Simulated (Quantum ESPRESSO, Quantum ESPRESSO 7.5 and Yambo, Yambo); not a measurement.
## Quasiparticle gap of NaHO (R3m) in Yambo

How does a plane-wave GW calculation on NaHO (R3m) run from the first input to the gap?

Main program and level: Quantum ESPRESSO 7.5 and Yambo 5.3.0; PBEsol and many-body steps on it, plane waves.

### 1. The starting structure

The structure is trigonal, space group R3m (No. 160). The conventional cell has a = 3.811 Å, b = 3.811 Å, c = 7.622 Å, α = 90.00°, β = 90.00°, γ = 120.00°. Na has 3 H at 2.26 Å and 6 O at 2.44 to 2.65 Å nearest. Nearest to H lie 1 O at 0.97 Å and 3 Na at 2.26 Å. Nearest to O lie 1 H at 0.97 Å and 6 Na at 2.44 to 2.65 Å. Farther neighbours and most contacts between anions are not listed.

The cell and positions are those that the Materials Project relaxed with its own functionals (PBE, PBE+U or r2SCAN), kept fixed.

### 2. Ground state

This step: Quantum ESPRESSO 7.5; DFT, PBEsol, plane waves, norm-conserving pseudopotentials.

The ground-state density comes first.

File pw.in:

```
&control
  calculation = 'scf'
  prefix = 'x'
  outdir = 'o'
  pseudo_dir = 'pseudo'
/
&system
  ibrav = 0
  nat = 3
  ntyp = 3
  ecutwfc = 76.0
  nbnd = 13
  force_symmorphic = .true.
/
&electrons
  conv_thr = 1e-10
  electron_maxstep = 80
  mixing_beta = 0.5
/
ATOMIC_SPECIES
  Na 22.99 Na.upf
  H 1.008 H.upf
  O 15.999 O.upf
CELL_PARAMETERS angstrom
  1.9056533842 1.1002294943 2.5405123348
  -1.9056533842 1.1002294943 2.5405123348
  -0.0000000000 -2.2004589887 2.5405123348
ATOMIC_POSITIONS crystal
  Na 0.0140300000 0.0140300000 0.0140300000
  H 0.6133060000 0.6133060000 0.6133060000
  O 0.4858690000 0.4858690000 0.4858690000
K_POINTS automatic
  6 6 6 0 0 0
```

Run with:

```console
$ OMP_NUM_THREADS=1 mpirun -n 4 pw.x -nk 4 -in pw.in > pw.out
```

Log:

```text
Program PWSCF v.7.5 starts

     This program is part of the open-source Quantum ESPRESSO suite
     for quantum simulation of materials; please cite
         "P. Giannozzi et al., J. Phys.:Condens. Matter 21 395502 (2009);
         "P. Giannozzi et al., J. Phys.:Condens. Matter 29 465901 (2017);
         "P. Giannozzi et al., J. Chem. Phys. 152 154105 (2020);
     in publications or presentations arising from this work. More details at
     Message from routine setup:
     using ibrav=0 with symmetry is DISCOURAGED, use correct ibrav instead

     G-vector sticks info

     bravais-lattice index     =            0
     lattice parameter (alat)  =       6.3513  a.u.
     unit-cell volume          =     215.6733 (a.u.)^3
     number of atoms/cell      =            3
     number of atomic types    =            3
     number of electrons       =        16.00
     number of Kohn-Sham states=           13
     kinetic-energy cutoff     =      76.0000  Ry
     charge density cutoff     =     304.0000  Ry
     scf convergence threshold =      1.0E-10
     mixing beta               =       0.5000
     number of iterations used =            8  plain     mixing
     Exchange-correlation= PBESOL
                           (   1   4  10   8   0   0   0)

     celldm(1)=   6.351342  celldm(2)=   0.000000  celldm(3)=   0.000000
     celldm(4)=   0.000000  celldm(5)=   0.000000  celldm(6)=   0.000000

     crystal axes: (cart. coord. in units of alat)
               a(1) = (   0.566992   0.327353   0.755883 )
               a(2) = (  -0.566992   0.327353   0.755883 )
               a(3) = (  -0.000000  -0.654707   0.755883 )

     reciprocal axes: (cart. coord. in units 2 pi/alat)
               b(1) = (  0.881846  0.509134  0.440985 )
               b(2) = ( -0.881846  0.509134  0.440985 )
               b(3) = (  0.000000 -1.018268  0.440985 )
     Pseudo is Norm-conserving, Zval =  9.0
     Generated using ONCVPSP code by D. R. Hamann
     Using radial grid of 2016 points,  4 beta functions with:
     Pseudo is Norm-conserving, Zval =  1.0
     Generated using ONCVPSP code by D. R. Hamann
     Using radial grid of 1180 points,  3 beta functions with:
     Pseudo is Norm-conserving + core correction, Zval =  6.0
     Generated using ONCVPSP code by D. R. Hamann
     Using radial grid of  936 points,  5 beta functions with:
     Na                9.00    22.99000     Na( 1.00)
     H                 1.00     1.00800     H ( 1.00)
     O                 6.00    15.99900     O ( 1.00)

      6 Sym. Ops. (no inversion) found

   Cartesian axes

     site n.     atom                  positions (alat units)
         1        Na     tau(   1) = (  -0.0000000  -0.0000000   0.0318151  )
         2        H      tau(   2) = (  -0.0000000  -0.0000000   1.3907631  )
         3        O      tau(   3) = (   0.0000000  -0.0000000   1.1017806  )

     number of k points=    32
                       cart. coord. in units 2pi/alat
        k(    1) = (   0.0000000   0.0000000   0.0000000), wk =   0.0092593
        k(    2) = (   0.0000000  -0.1697113   0.0734975), wk =   0.0555556
        k(    3) = (   0.0000000  -0.3394227   0.1469951), wk =   0.0555556
        k(    4) = (   0.0000000   0.5091340  -0.2204926), wk =   0.0277778
        k(    5) = (  -0.1469743  -0.0848557   0.1469951), wk =   0.0555556
        k(    6) = (  -0.1469743  -0.2545670   0.2204926), wk =   0.1111111
        k(    7) = (  -0.1469743   0.5939897  -0.1469951), wk =   0.1111111
        k(    8) = (  -0.1469743   0.4242783  -0.0734975), wk =   0.1111111
        k(    9) = (  -0.1469743   0.2545670   0.0000000), wk =   0.0555556
        k(   10) = (  -0.2939486  -0.1697113   0.2939902), wk =   0.0555556
     [... 20 further rows ...]
        k(   31) = (   0.7348716   0.2545670  -0.2204926), wk =   0.0555556
        k(   32) = (   0.0000000   0.0000000  -0.6614779), wk =   0.0092593

     Dense  grid:    19281 G-vectors     FFT dimensions: (  36,  36,  36)

     Initial potential from superposition of free atoms

     starting charge      15.9936, renormalised to      16.0000
     Starting wfcs are   10 randomized atomic wfcs +    3 random wfcs

     per-process dynamical memory:    19.4 Mb

     Self-consistent Calculation

     iteration #  1     ecut=    76.00 Ry     beta= 0.50

     total energy              =    -125.36343159 Ry
     estimated scf accuracy    <       0.45585281 Ry

     iteration #  2     ecut=    76.00 Ry     beta= 0.50

     total energy              =    -125.48380063 Ry
     estimated scf accuracy    <       0.12835133 Ry

     iteration #  3     ecut=    76.00 Ry     beta= 0.50

     total energy              =    -125.50567062 Ry
     estimated scf accuracy    <       0.00577497 Ry

     iteration #  4     ecut=    76.00 Ry     beta= 0.50

     total energy              =    -125.50612567 Ry
     estimated scf accuracy    <       0.00023017 Ry

     iteration #  5     ecut=    76.00 Ry     beta= 0.50

     total energy              =    -125.50615979 Ry
     estimated scf accuracy    <       0.00002030 Ry

     iteration #  6     ecut=    76.00 Ry     beta= 0.50

     total energy              =    -125.50616217 Ry
     estimated scf accuracy    <       0.00000093 Ry

     iteration #  7     ecut=    76.00 Ry     beta= 0.50

     total energy              =    -125.50616230 Ry
     estimated scf accuracy    <       0.00000004 Ry

     iteration #  8     ecut=    76.00 Ry     beta= 0.50

     total energy              =    -125.50616230 Ry
     estimated scf accuracy    <          2.0E-09 Ry

     iteration #  9     ecut=    76.00 Ry     beta= 0.50

     total energy              =    -125.50616230 Ry
     estimated scf accuracy    <          1.3E-10 Ry

     iteration # 10     ecut=    76.00 Ry     beta= 0.50

     End of self-consistent calculation

          k = 0.0000 0.0000 0.0000 (  2413 PWs)   bands (ev):

   -47.3635 -19.4415 -19.4415 -19.4258 -15.4557  -1.7440   1.5993   1.5993
     4.7984  14.6255  14.6255  14.8659  18.6210

          k = 0.0000-0.1697 0.0735 (  2409 PWs)   bands (ev):

   -47.3625 -19.4718 -19.4411 -19.4296 -15.3736  -1.9138   1.0784   1.5735
     5.6591  12.9417  14.9174  15.7451  18.9580

          k = 0.0000-0.3394 0.1470 (  2416 PWs)   bands (ev):

   -47.3604 -19.5334 -19.4404 -19.4336 -15.2084  -2.2996   0.4756   1.5229
     7.1173  11.3723  15.3474  16.2198  18.4508

          k = 0.0000 0.5091-0.2205 (  2408 PWs)   bands (ev):

     [... further k-points ...]

     highest occupied, lowest unoccupied level (ev):     1.5993    4.7984

!    total energy              =    -125.50616230 Ry
     estimated scf accuracy    <          4.0E-11 Ry

     The total energy is the sum of the following terms:
     one-electron contribution =     -75.99087019 Ry
     hartree contribution      =      43.01197435 Ry
     xc contribution           =     -22.52252900 Ry
     ewald contribution        =     -70.00473746 Ry

     convergence has been achieved in  10 iterations

     XML data file, charge density, pseudopotentials, collected wavefunctions

=------------------------------------------------------------------------------=
   JOB DONE.
=------------------------------------------------------------------------------=
```

Wall time 4.5 s (4 MPI ranks of Arm Neoverse V1, shared host); peak memory 0.22 GiB; 18 s of CPU time.

Numbers from this step:

* total energy: -1707.5983 eV
* gap: 3.199 eV
* k of the valence top: 0, 0, 0
* k of the conduction bottom: 0, 0, 0
* least direct gap: 3.199 eV

The gap is direct, at Γ.

### 3. Bands along the symmetry lines

Levels along a band path, at the cheap level, show where the edges lie and whether the meshes to come will hold them.

File pw.in:

```
&control
  calculation = 'bands'
  prefix = 'x'
  outdir = 'o'
  pseudo_dir = 'pseudo'
/
&system
  ibrav = 0
  nat = 3
  ntyp = 3
  ecutwfc = 76.0
  nbnd = 14
  force_symmorphic = .true.
/
&electrons
  conv_thr = 1e-9
  electron_maxstep = 80
  diago_full_acc = .true.
  diago_thr_init = 5e-6
/
ATOMIC_SPECIES
  Na 22.99 Na.upf
  H 1.008 H.upf
  O 15.999 O.upf
CELL_PARAMETERS angstrom
  1.9056533842 1.1002294943 2.5405123348
  -1.9056533842 1.1002294943 2.5405123348
  -0.0000000000 -2.2004589887 2.5405123348
ATOMIC_POSITIONS crystal
  Na 0.0140300000 0.0140300000 0.0140300000
  H 0.6133060000 0.6133060000 0.6133060000
  O 0.4858690000 0.4858690000 0.4858690000
K_POINTS crystal
  59
  0.00000000 0.00000000 0.00000000 1
  0.06250000 0.06250000 0.06250000 1
  0.12500000 0.12500000 0.12500000 1
  0.18750000 0.18750000 0.18750000 1
  0.25000000 0.25000000 0.25000000 1
  0.31250000 0.31250000 0.31250000 1
  0.37500000 0.37500000 0.37500000 1
  0.43750000 0.43750000 0.43750000 1
  0.50000000 0.50000000 0.50000000 1
  0.52603725 0.47396275 0.50000000 1
  0.55207450 0.44792550 0.50000000 1
  0.57811176 0.42188824 0.50000000 1
  0.60414901 0.39585099 0.50000000 1
  0.63018626 0.36981374 0.50000000 1
  0.65622351 0.34377649 0.50000000 1
  0.68226077 0.31773923 0.50000000 1
  0.70829802 0.29170198 0.50000000 1
  0.50000000 -0.29170198 0.29170198 1
  0.50000000 -0.25523923 0.25523923 1
  0.50000000 -0.21877649 0.21877649 1
  0.50000000 -0.18231374 0.18231374 1
  0.50000000 -0.14585099 0.14585099 1
  0.50000000 -0.10938824 0.10938824 1
  0.50000000 -0.07292550 0.07292550 1
  0.50000000 -0.03646275 0.03646275 1
  0.50000000 0.00000000 0.00000000 1
  0.43750000 0.00000000 0.00000000 1
  0.37500000 0.00000000 0.00000000 1
  0.31250000 0.00000000 0.00000000 1
  0.25000000 0.00000000 0.00000000 1
  0.18750000 0.00000000 0.00000000 1
  0.12500000 0.00000000 0.00000000 1
  0.06250000 0.00000000 0.00000000 1
  0.00000000 0.00000000 0.00000000 1
  0.04948137 -0.04948137 0.00000000 1
  0.09896275 -0.09896275 0.00000000 1
  0.14844412 -0.14844412 0.00000000 1
  0.19792550 -0.19792550 0.00000000 1
  0.24740687 -0.24740687 0.00000000 1
  0.29688824 -0.29688824 0.00000000 1
  0.34636962 -0.34636962 0.00000000 1
  0.39585099 -0.39585099 -0.00000000 1
  0.60414901 0.00000000 0.39585099 1
  0.59113038 0.00000000 0.40886962 1
  0.57811176 0.00000000 0.42188824 1
  0.56509313 0.00000000 0.43490687 1
  0.55207450 0.00000000 0.44792550 1
  0.53905588 0.00000000 0.46094412 1
  0.52603725 0.00000000 0.47396275 1
  0.51301863 0.00000000 0.48698137 1
  0.50000000 0.00000000 0.50000000 1
  0.43750000 0.00000000 0.43750000 1
  0.37500000 0.00000000 0.37500000 1
  0.31250000 0.00000000 0.31250000 1
  0.25000000 0.00000000 0.25000000 1
  0.18750000 0.00000000 0.18750000 1
  0.12500000 0.00000000 0.12500000 1
  0.06250000 0.00000000 0.06250000 1
  0.00000000 0.00000000 0.00000000 1
```

Log:

```text
[banner, memory and clock lines left out]
Program PWSCF v.7.5 starts

     Atomic positions and unit cell read from directory:
     o/x.save/

     Message from routine setup:
     using ibrav=0 with symmetry is DISCOURAGED, use correct ibrav instead

     G-vector sticks info

     bravais-lattice index     =            0
     lattice parameter (alat)  =       6.3513  a.u.
     unit-cell volume          =     215.6733 (a.u.)^3
     number of atoms/cell      =            3
     number of atomic types    =            3
     number of electrons       =        16.00
     number of Kohn-Sham states=           14
     kinetic-energy cutoff     =      76.0000  Ry
     charge density cutoff     =     304.0000  Ry
     Exchange-correlation= PBESOL
                           (   1   4  10   8   0   0   0)

     celldm(1)=   6.351342  celldm(2)=   0.000000  celldm(3)=   0.000000
     celldm(4)=   0.000000  celldm(5)=   0.000000  celldm(6)=   0.000000

     crystal axes: (cart. coord. in units of alat)
               a(1) = (   0.566992   0.327353   0.755883 )
               a(2) = (  -0.566992   0.327353   0.755883 )
               a(3) = (  -0.000000  -0.654707   0.755883 )

     reciprocal axes: (cart. coord. in units 2 pi/alat)
               b(1) = (  0.881846  0.509134  0.440985 )
               b(2) = ( -0.881846  0.509134  0.440985 )
               b(3) = (  0.000000 -1.018268  0.440985 )
     Pseudo is Norm-conserving, Zval =  9.0
     Generated using ONCVPSP code by D. R. Hamann
     Using radial grid of 2016 points,  4 beta functions with:
     Pseudo is Norm-conserving, Zval =  1.0
     Generated using ONCVPSP code by D. R. Hamann
     Using radial grid of 1180 points,  3 beta functions with:
     Pseudo is Norm-conserving + core correction, Zval =  6.0
     Generated using ONCVPSP code by D. R. Hamann
     Using radial grid of  936 points,  5 beta functions with:
     Na                9.00    22.99000     Na( 1.00)
     H                 1.00     1.00800     H ( 1.00)
     O                 6.00    15.99900     O ( 1.00)

      6 Sym. Ops. (no inversion) found

   Cartesian axes

     site n.     atom                  positions (alat units)
         1        Na     tau(   1) = (  -0.0000000  -0.0000000   0.0318151  )
         2        H      tau(   2) = (  -0.0000000  -0.0000000   1.3907631  )
         3        O      tau(   3) = (   0.0000000  -0.0000000   1.1017806  )

     number of k points=    59
                       cart. coord. in units 2pi/alat
        k(    1) = (   0.0000000   0.0000000   0.0000000), wk =   0.0338983
        k(    2) = (   0.0000000   0.0000000   0.0826847), wk =   0.0338983
        k(    3) = (   0.0000000   0.0000000   0.1653695), wk =   0.0338983
[...]
[... 47 further rows ...]
        k(   58) = (   0.0551154  -0.0318209   0.0551232), wk =   0.0338983
        k(   59) = (   0.0000000   0.0000000   0.0000000), wk =   0.0338983

     Dense  grid:    19281 G-vectors     FFT dimensions: (  36,  36,  36)

     The potential is recalculated from file :
     o/x.save/charge-density

     Starting wfcs are   10 randomized atomic wfcs +    4 random wfcs

     Band Structure Calculation

     End of band structure calculation

          k = 0.0000 0.0000 0.0000 (  2413 PWs)   bands (ev):

   -47.3636 -19.4415 -19.4415 -19.4258 -15.4557  -1.7440   1.5994   1.5994
     4.7985  14.6255  14.6256  14.8659  18.6211  19.8717

          k = 0.0000 0.0000 0.0827 (  2410 PWs)   bands (ev):

   -47.3632 -19.4423 -19.4423 -19.4309 -15.4363  -1.8371   1.5776   1.5776
     4.9789  14.3944  14.7064  14.7064  19.0922  19.4631

          k = 0.0000 0.0000 0.1654 (  2389 PWs)   bands (ev):

   -47.3623 -19.4447 -19.4443 -19.4443 -15.3813  -2.0831   1.5164   1.5164
     5.4801  13.4501  14.9201  14.9201  18.7584  18.7584

          k =-0.0000 0.0000 0.2481 (  2398 PWs)   bands (ev):

[...]
k =-0.0000 0.0000 0.4134 (  2383 PWs)   bands (ev):

[...]
k =-0.0000 0.0000 0.4961 (  2408 PWs)   bands (ev):

[...]
k =-0.0000-0.0000 0.5788 (  2408 PWs)   bands (ev):

[...]
k = 0.6982-0.1910 0.2205 (  2426 PWs)   bands (ev):

[...]
k = 0.6660-0.1353 0.2205 (  2424 PWs)   bands (ev):

[...]
k = 0.6339-0.0796 0.2205 (  2432 PWs)   bands (ev):

[...]
k = 0.0873 0.0000-0.0000 (  2414 PWs)   bands (ev):

[...]
k = 0.1745-0.0000-0.0000 (  2410 PWs)   bands (ev):

[...]
k = 0.2618 0.0000-0.0000 (  2410 PWs)   bands (ev):

[...]
k = 0.3491-0.0000-0.0000 (  2408 PWs)   bands (ev):

[...]
k = 0.4363-0.0000-0.0000 (  2424 PWs)   bands (ev):

[...]
k = 0.5236 0.0000-0.0000 (  2414 PWs)   bands (ev):

[...]
k = 0.6982 0.0000 0.0000 (  2422 PWs)   bands (ev):

[...]
k = 0.1102-0.0636 0.1102 (  2411 PWs)   bands (ev):

[...]
k = 0.0551-0.0318 0.0551 (  2407 PWs)   bands (ev):

   -47.3633 -19.4449 -19.4429 -19.4282 -15.4369  -1.7997   1.5183   1.5665
     5.0036  14.0717  14.6648  15.1631  18.7721  19.6077

          k = 0.0000 0.0000 0.0000 (  2413 PWs)   bands (ev):

   -47.3636 -19.4415 -19.4415 -19.4258 -15.4557  -1.7440   1.5994   1.5994
     4.7985  14.6255  14.6256  14.8659  18.6211  19.8717

     XML data file, pseudopotentials, collected wavefunctions
```

The job ended after 2.6 s (4 MPI ranks; peak memory 0.19 GiB).

Numbers from this step:

| Property | Result |
| --- | --- |
| gap | 3.199 eV |
| k of the valence top | 0, 0, 0 |
| k of the conduction bottom | 0, 0, 0 |
| least direct gap | 3.199 eV |

The gap is 3.199 eV, as in the run before at this level.

Electronic bands along the path, in eV, zero at the top of the highest filled band; v1 is the highest filled band, c1 the lowest empty one:

| point | v4 | v3 | v2 | v1 | c1 | c2 | c3 | c4 |
| --- | --- | --- | --- | --- | --- | --- | --- | --- |
| Γ | -17.06 | -3.34 | 0.00 | 0.00 | 3.20 | 13.03 | 13.03 | 13.27 |
| halfway | -16.80 | -4.35 | -0.27 | -0.27 | 5.44 | 10.13 | 13.68 | 13.68 |
| T | -16.54 | -5.11 | -0.52 | -0.52 | 7.12 | 9.80 | 13.16 | 13.16 |
| halfway | -16.57 | -4.96 | -0.70 | -0.57 | 7.61 | 9.83 | 11.82 | 13.23 |
| H2 | -16.63 | -4.60 | -0.90 | -0.76 | 8.23 | 10.13 | 10.54 | 12.52 |
| jump to H0 | -16.63 | -4.60 | -0.90 | -0.76 | 8.23 | 10.13 | 10.54 | 12.52 |
| halfway | -16.70 | -4.18 | -1.16 | -0.57 | 7.29 | 9.34 | 11.80 | 13.88 |
| L | -16.72 | -4.11 | -1.32 | -0.10 | 6.29 | 9.09 | 13.81 | 14.73 |
| halfway | -16.89 | -3.70 | -0.87 | -0.05 | 4.80 | 10.48 | 13.57 | 14.44 |
| Γ | -17.06 | -3.34 | 0.00 | 0.00 | 3.20 | 13.03 | 13.03 | 13.27 |
| halfway | -16.83 | -3.73 | -1.18 | -0.24 | 5.55 | 10.44 | 12.36 | 14.88 |
| S0 | -16.69 | -4.38 | -1.02 | -0.61 | 7.85 | 9.66 | 10.16 | 13.86 |
| jump to S2 | -16.69 | -4.38 | -1.02 | -0.61 | 7.85 | 9.66 | 10.16 | 13.86 |
| halfway | -16.69 | -4.47 | -0.84 | -0.66 | 7.98 | 9.19 | 10.18 | 13.80 |
| F | -16.69 | -4.50 | -0.76 | -0.67 | 8.00 | 9.02 | 10.19 | 13.85 |
| halfway | -16.84 | -4.00 | -0.56 | -0.40 | 5.52 | 10.00 | 13.48 | 13.50 |
| Γ | -17.06 | -3.34 | 0.00 | 0.00 | 3.20 | 13.03 | 13.03 | 13.27 |

The electronic bands as a text plot (rows in eV, shown from -8.0 to 9.2 only; labels by their first letter):

```
    8.8 |                     +++                    +++++
    8.1 |             +++++                        ++++++
    7.4 |        +++++     ++                     +      +
    6.7 |       +            +++                 +        +
    6.0 |      +                +++            ++
    5.3 |    ++                    +          +            +
    4.5 |   +                       +++      +              ++
    3.8 |  +                           +   ++                 +
    3.1 |++                             +++                    ++
    2.4 |
    1.7 |
    1.0 |
    0.2 |***                    *************                  **
   -0.5 |   ************* ******     ***  *********************
   -1.2 |               *************        ********
   -1.9 |
   -2.6 |
   -3.3 |***                        **********                ***
   -4.1 |   ***           **********          ******     *****
   -4.8 |      ***********                          *****
   -5.5 |
   -6.2 |
   -6.9 |
   -7.6 |
         Γ         T   H|H      L        Γ        S|S F         Γ
```

(Part 1 of 3 ends here.)

[Paths, hosts, dates, memory and timing lines, banners, echoed tables and standing remarks are left out of the program output.]

[Logs are printed without paths, hosts, clocks, repeated set-up lines and the standing remarks that a program may print on its own settings, such as how far it seeks lower states.]

[Runs of the session that timed out or met a known fault of the program may be left out.]

[Hosts, paths, dates, database ids (printed as entryN), source tags and the programs' standing remarks are cut or masked in the printed files.]
